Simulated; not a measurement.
# Optical response of a layer of MnI2 (model structure), part 2 of 2

A sheet has no bulk dielectric constant, so the results for MnI2 (model structure) are given per area. The cell was made here by substitution or stacking, whether or not such a phase is known.

DFT, PBE+U, plane-wave PAW, default files, scalar-relativistic, independent-particle optical response without local fields.

So far: The starting structure; Relaxation.

### Step 3. Ground state and bands

First the ground state: is it a metal or has it a gap?

This step: DFT, PBE+U, plane-wave PAW, default files, scalar-relativistic, ground state.

The cell differs from the one that the last finished run ended in (c 30.361 → 18.350 Å).

Input file input.yaml:

```yaml
crystal:
  lattice:
    - [4.2202805976, 5.8e-09, 0.0]
    - [2.1101402938, 3.6548702115, 0.0]
    - [0.0, 0.0, 18.35]
  atoms:
    - { symbol: I, position: [0.6666666667, 0.6666666667, 0.4087722305] }
    - { symbol: I, position: [0.3333333333, 0.3333333333, 0.5912277695] }
    - { symbol: Mn, position: [0.0, 0.0, 0.5], spin: 4.0 }
magnetization:
  spin_polarized: true
kpoints:
  mp_grid: { grid: [7, 7, 1] }
  band_path:
    path:
      - [0.0, 0.0, 0.0]
      - [0.0, -0.5, 0.0]
      - [0.33333333, -0.33333333, 0.0]
      - [0.0, 0.0, 0.0]
    npoints: 20
scf:
  occupations: { method: fermi_dirac, width: 0.05 }
  n_extra_bands: 9
hamiltonian:
  xc: pbe
  pseudopotentials: { kind: paw }
  hubbard: [{ species: Mn, l: d, u_eff: 3.9 }]
output:
  forces: true
  stress: true
  populations: true
  write_bands: true
  write_density: true
  write_potential: true
  elf: true
  volumetric_format: npy
```

Launch:

```bash
dft run input.yaml --threads 4 --pin off --max-ram 8192MiB --backend cpu --events-out ev --progress --plain --runs-dir out
```

Numbers of over 12 decimals in the logs are rounded to 6 here.

Output:

```text
[...]
Crystal: 3 atoms, lattice volume = 283.041 Å³
Basis set: ecut = 420 eV, 5491 PW (Γ), exchange–correlation on 60×60×250 points (8 copies of the dense FFT grid, shifted against one another)
Bands: 34, of which v1, the nominal top of the filled ones, is band 25 counted from 1 (24 counted from 0)
Symmetry: 12 space group operations
[...]
k-points: 8 of 49
[...]
Starting moments: Σ|m| = 4 μB on 1 of 3 sites
[...]
SCF iter  13: F=-18925.368798 eV  HF=-18925.368798 eV  |F-HF|=5.31e-10  |Δ(HF+E_count)|=   8.83e-9  Δρ=3.71e-7 (↑3.71e-7 ↓3.30e-7)  dr2=3.65e-10  dr2_m=2.16e-10  M=5.000 μB ∫|m|=5.005 μB  ethr=5.11e-11  ⟨swp⟩=6.3  Hψ=3013  notcnv=0
SCF 1 converged in 13 iterations: F = -18925.368798 eV  dr2 = 3.65e-10
[...]
WARN: The output density's exchange-correlation potential varies sharply where the density is thin. Do not read a vacuum level from v_tot or v_xc, or from such a field of the output density. On a cell that repeats whose density bears no net charge and no dipole along the vacuum's axis use v_es (v_loc + v_h of the components); under efield.dipole_correction with no amplitude use v_es + v_field, which holds any externa [...]
NSCF: frozen V_eff on 61 k-points
SCF converged after 13 iterations
an eigenvalue changed by more than its tolerance at an iteration that met the thresholds in force, so the SCF went on 1 time: the last check found none over its tolerance
Magnetization: 5.0000 μB (27.0000 up, 22.0000 down)
Absolute magnetization: 5.0039 μB (∫|ρ↑−ρ↓|, with the PAW one-centre terms)
[...]
Per-site moments (μB) at R_I (Å): [(0.040351, 1.219445), (0.040351, 1.219445), (4.660776, 1.219445)]
Free energy (F): -18925.368798 eV
[...]
Internal energy: -18925.368798 eV  (E = F + TS)
E sigma→0 (E₀):  -18925.368798 eV
Fermi energy:    -0.239315 eV
[...]
--- Forces (eV/Å), atoms counted from 1 ---
  atom   1  I      0.00000000     0.00000000     0.00192385
  atom   2  I     -0.00000000    -0.00000000    -0.00192385
  atom   3  Mn     0.00000000     0.00000000     0.00000000
  max |Σ_I F_I| component: 1.16e-18 eV/Å
--- Stress (GPa, compression-positive) ---
        0.006669       0.000000      -0.000000
        0.000000       0.006669       0.000000
       -0.000000       0.000000      -0.003680
  P = ⅓ Tr σ = 0.0032 GPa (0.032 kbar)
--- Band table (eV; the first three rows and the last of 16) ---
  k-point 0 ↑: bands = [... 21 lower, -4.7418, -2.6985, -2.1589, -2.1589, -1.6964, -1.6964, 1.6395, 2.6791, ... 5 higher]
  k-point 1 ↑: bands = [... 21 lower, -4.7774, -2.8721, -2.5851, -2.4013, -2.2644, -1.7251, 2.1565, 3.2850, ... 5 higher]
  k-point 2 ↑: bands = [... 21 lower, -4.9590, -3.9284, -3.1364, -2.8741, -2.3073, -1.8102, 1.9470, 3.4201, ... 5 higher]
  k-point 7 ↓: bands = [... 21 lower, -2.8438, 1.7116, 1.7677, 1.8494, 2.0269, 2.0275, 3.2027, 4.6364, ... 5 higher]
Occupation matrices written to <dir>
--- Löwdin populations: 3 sites ---
  site symbol       q [e]    m [muB]
     0      I     17.4578     0.0785
     1      I     17.4578     0.0785
     2     Mn     13.8870     4.8077
  spilling = 0.004027 (of n_electrons = 49.000000)
```

The job ended after 11 s (4 threads of Intel Xeon Platinum 8259CL at 2.50GHz (Skylake/Cascade Lake), shared host; peak memory 1.1 GiB).

Read-outs, printed or worked out from the files:

| Property | Result |
| --- | --- |
| free energy | -18925.3688 eV |
| Fermi energy | -0.2393 eV |
| gap by band count | 2.919 eV |
| magnetization | 5.000 μB |
| absolute magnetization | 5.004 μB |
| site moments | 0.04035, 0.04035, 4.661 μB |
| electrons | 49 |
| symmetry operations | 12 |
| gap on the k-mesh | 2.919 eV |
| gap on the path | 2.900 eV |

There is a gap, 2.90 eV on the path, so no carriers' term is needed.

Both spins together. The electronic bands at the labelled points (eV, zero at the Fermi level; v1 is the highest filled band, c1 the lowest empty one):

```
  point     v4     v3     v2     v1    c1    c2    c3    c4
      Γ  -1.85  -1.85  -1.46  -1.46  1.79  1.79  1.80  1.88
halfway  -2.32  -2.24  -2.13  -1.55  1.63  2.06  2.09  2.17
      M  -2.70  -2.57  -1.89  -1.65  1.44  1.56  2.01  2.06
halfway  -2.79  -2.64  -2.04  -1.89  1.79  2.01  2.03  2.05
      K  -2.72  -2.72  -2.06  -2.06  1.96  2.09  2.09  2.23
halfway  -2.49  -2.33  -2.04  -1.85  1.88  1.93  2.00  2.16
      Γ  -1.85  -1.85  -1.46  -1.46  1.79  1.79  1.80  1.88
```

Spin density in the ca plane at fractional y = 0.000, with atoms of Mn within 0.2 Å of it.

Values in e/Å³, 6 rows by 16 columns, each cell a mean:
```
0.0 0.0 0.0 0.0 0.0 0.0 0.0 0.9 1.5 0.0 0.0 0.0 0.0 0.0 0.0 0.0
0.0 0.0 0.0 0.0 0.0 0.0 0.0 0.1 0.1 0.0 0.0 0.0 0.0 0.0 0.0 0.0
0.0 0.0 0.0 0.0 0.0 0.0 0.0 0.0 0.0 0.0 0.0 0.0 0.0 0.0 0.0 0.0
0.0 0.0 0.0 0.0 0.0 0.0 0.0 0.0 0.0 0.0 0.0 0.0 0.0 0.0 0.0 0.0
0.0 0.0 0.0 0.0 0.0 0.0 0.0 0.1 0.2 0.0 0.0 0.0 0.0 0.0 0.0 0.0
0.0 0.0 0.0 0.0 0.0 0.0 0.0 1.5 2.5 0.0 0.0 0.0 0.0 0.0 0.0 0.0
```
Atoms in or near the plane, at fractional coordinates: Mn at (0.50, 0.00).

Valence density in the ca plane at fractional y = 0.000, with atoms of Mn within 0.2 Å of it. It is the smooth field of the valence electrons, not physical close to the nuclei.

Ten steps, logarithmic in the rise over the least value, from '0' (0 e/Å³) to '9' (22 e/Å³), each cell a mean:
```
00000000000000000001489620000000000000000000
00000000000000000001245310000000000000000000
00000000000000000011111111100000000000000000
00000000000000001111100011110000000000000000
00000000000000001111100011110000000000000000
00000000000000001111100011110000000000000000
00000000000000000111100011110000000000000000
00000000000000000001122110000000000000000000
00000000000000000001367410000000000000000000
00000000000000000001499720000000000000000000
```
Atoms in or near the plane, at fractional coordinates: Mn at (0.50, 0.00).

### Step 4. Spectrum

The spectrum is a sum over vertical transitions between filled and empty bands at the fixed density, so many empty bands are needed.

This step: DFT, PBE+U, plane-wave PAW, default files, scalar-relativistic, independent-particle optical response without local fields.

input.yaml, the sections that differ from step 3:

```yaml
kpoints:
  mp_grid: { grid: [7, 7, 1] }
scf:
  occupations: { method: gaussian, width: 0.02 }
output:
  optics:
    e_range: [0, 15]
    de: 0.05
    sigma: 0.1
    nscf_kmesh: { grid: [15, 15, 1] }
    bands: { spectra_wanted_up_to: 15 }
# crystal, magnetization, hamiltonian: as in step 3
```

Output:

```text
[...]
Crystal: 3 atoms, lattice volume = 283.041 Å³
Basis set: ecut = 420 eV, 5491 PW (Γ)
Bands: 32, of which v1, the nominal top of the filled ones, is band 25 counted from 1 (24 counted from 0)
Symmetry: 12 space group operations
[...]
k-points: 8 of 49
[...]
Starting moments: Σ|m| = 4 μB on 1 of 3 sites
[...]
SCF iter  15: F=-18925.368799 eV  HF=-18925.368799 eV  |F-HF|=3.64e-12  |Δ(HF+E_count)|=  1.09e-11  Δρ=1.02e-8 (↑9.30e-9 ↓1.02e-8)  dr2=1.79e-13  dr2_m=1.99e-13  M=5.000 μB ∫|m|=5.005 μB  ethr=1.00e-12  ⟨swp⟩=7.8  Hψ=1674  notcnv=0
SCF 1 converged in 15 iterations: F = -18925.368799 eV  dr2 = 1.79e-13
[...]
output.optics: what the bands over the 82 summed would add to eps1, eps2 and the energy-loss function is held between a lower and an upper bound (8 Lanczos steps). eps1, eps2 and their loss function (loss_summed_bands) are given on every row as the summed bands alone make them. Along an axis, on a row where the two bounds hold the loss function to about 1 % of the greater of itself and 0.5 % of |1/eps|, its cell (loss_completed) is given, with the completed eps1 and eps2 that it is formed of (a cell that is left empty reads nan in the table and null in the record). The two bounds hold it so along every axis on all 301 rows up to 15.000 eV. [rest of the remark cut]
SCF converged after 15 iterations
Magnetization: 5.0000 μB (27.0000 up, 22.0000 down)
Absolute magnetization: 5.0039 μB (∫|ρ↑−ρ↓|, with the PAW one-centre terms)
[...]
Per-site moments (μB) at R_I (Å): [(0.040351, 1.219445), (0.040351, 1.219445), (4.660775, 1.219445)]
Free energy (F): -18925.368799 eV
[...]
Internal energy: -18925.368799 eV  (E = F + TS)
E sigma→0 (E₀):  -18925.368799 eV
Fermi energy:    -0.237034 eV
[...]
--- Band table (eV; the first three rows and the last of 16) ---
  k-point 0 ↑: bands = [... 21 lower, -4.7417, -2.6984, -2.1589, -2.1589, -1.6964, -1.6964, 1.6396, 2.6791, ... 3 higher]
  k-point 1 ↑: bands = [... 21 lower, -4.7774, -2.8721, -2.5851, -2.4012, -2.2644, -1.7251, 2.1566, 3.2851, ... 3 higher]
  k-point 2 ↑: bands = [... 21 lower, -4.9590, -3.9284, -3.1364, -2.8741, -2.3073, -1.8102, 1.9471, 3.4204, ... 3 higher]
  k-point 7 ↓: bands = [... 21 lower, -2.8438, 1.7116, 1.7678, 1.8494, 2.0270, 2.0275, 3.2027, 4.6366, ... 3 higher]
Occupation matrices written to <dir>
```

Wall time 83 s (4 threads); peak memory 1.9 GiB; 4.9 min of CPU time.

This step gave:

```
magnetization                                         : 5 μB
static polarisability along x                         : 2.393 Å
onset (0.5 % absorbance, or the direct gap if higher) : 3.526 eV
strongest absorbance peak                             : 6.573 eV
peak absorbance                                       : 17.94 %
least direct gap on the mesh                          : 3.221 eV
bands summed                                          : 82
spectra valid up to                                   : 20.03 eV
program's estimate of the k-sum error in Im epsilon   : 0.07 %
electrons in the f-sum                                : 23.74
```

The absorbance of the free sheet, E ∥ x or y has structure finer than the step of the table below, so its rows give means over 0.5 eV, whole bins alone (the curve runs from 0 to 15 eV). Peaks (eV: height): 4.85: 13.8, 5.25: 16.0, 6.55: 17.9, 7.45: 13.0, 8.65: 13.5.

Absorbance of the free sheet, E ∥ x or y against photon energy; means over each step:

```
photon energy (eV)  absorbance of the free sheet, E ∥ x or y (%)
               2.5                                             0
               3.0                                       0.00352
               3.5                                          1.05
               4.0                                          4.46
               4.5                                          11.6
               5.0                                          13.2
               5.5                                          12.2
               6.0                                          12.6
               6.5                                          16.2
               7.0                                          11.2
               7.5                                          12.4
               8.0                                          11.0
               8.5                                          13.1
               9.0                                          10.6
               9.5                                          8.95
              10.0                                          7.37
              10.5                                          7.63
              11.0                                          6.58
              11.5                                          5.58
              12.0                                          4.42
              12.5                                          4.00
              13.0                                          3.67
              13.5                                          3.59
              14.0                                          3.43
              14.5                                          2.92
```

The Im polarisability per area, E ∥ x or y has structure finer than the step of the table below, so its rows give means over 0.5 eV, whole bins alone (the curve runs from 0 to 15 eV). Peaks (eV: height): 4.40: 5.28, 4.80: 5.28, 5.25: 5.75, 6.55: 5.28.

The Im polarisability per area, E ∥ x or y by photon energy; means over each step:

```
photon energy (eV)  Im polarisability per area, E ∥ x or y (Å)
               2.5                                           0
               3.0                                     0.00173
               3.5                                       0.463
               4.0                                        1.84
               4.5                                        4.63
               5.0                                        4.83
               5.5                                        4.02
               6.0                                        3.80
               6.5                                        4.71
               7.0                                        2.83
               7.5                                        2.98
               8.0                                        2.45
               8.5                                        2.79
               9.0                                        2.08
               9.5                                        1.64
              10.0                                        1.25
              10.5                                        1.24
              11.0                                        1.01
              11.5                                       0.811
              12.0                                       0.607
              12.5                                       0.524
              13.0                                       0.461
              13.5                                       0.434
              14.0                                       0.399
              14.5                                       0.327
```

Table of Re polarisability per area, E ∥ x or y by photon energy:

```
photon energy (eV)  Re polarisability per area, E ∥ x or y (Å)
               0.0                                        2.39
               0.5                                        2.41
               1.0                                        2.47
               1.5                                        2.57
               2.0                                        2.73
               2.5                                        3.00
               3.0                                        3.46
               3.5                                        4.70
               4.0                                        4.58
               4.5                                        3.86
               5.0                                        2.19
               5.5                                       0.322
               6.0                                        1.47
               6.5                                       0.428
               7.0                                      -0.455
               7.5                                      -0.672
               8.0                                      -0.712
               8.5                                      -0.842
               9.0                                       -1.39
               9.5                                       -1.40
              10.0                                       -1.08
              10.5                                       -1.09
              11.0                                       -1.12
              11.5                                       -1.14
              12.0                                       -1.02
              12.5                                      -0.884
              13.0                                      -0.792
              13.5                                      -0.715
              14.0                                      -0.656
              14.5                                      -0.598
              15.0                                      -0.538
```

### Step 5. Results

```yaml
gap_on_the_path: 2.90 eV
static_polarisability_along_x: 2.39 Å
onset_0p5_absorbance_or_the_direct_gap_if_higher: 3.53 eV
strongest_absorbance_peak: 6.57 eV
peak_absorbance: 17.9 %
```

What this shows: At this level (PBE+U, independent particles) the MnI2 sheet has a static in-plane polarisability of 2.39 Å and absorbs 0.0 % of green light at normal incidence. In the base run the highest peak of the absorbance is 17.9 % of normally incident light, at 6.57 eV (E ∥ x, up to 15 eV). Excitons and phonon-assisted transitions are missing, and so are local fields. In the base run ε includes the program's bounded estimate of what the bands above those summed add. Spin-orbit coupling is left out although heavy atoms are present. The magnetic state comes from one start and need not be the lowest. In the base run the cell is 18.4 Å high, and the in-plane polarisability is (ε − 1) times that height over 4π; a run in another cell uses its own height. Besides steps told in other documents, this task had 1 step that ran out of time; those not told in a step above aren't shown.

[Logs are printed without paths, hosts, clocks, repeated set-up lines and the standing remarks that a program may print on its own settings, such as how far it seeks lower states.]

[Hosts, paths, dates, database ids (printed as entryN), source tags and the programs' standing remarks are cut or masked in the printed files.]
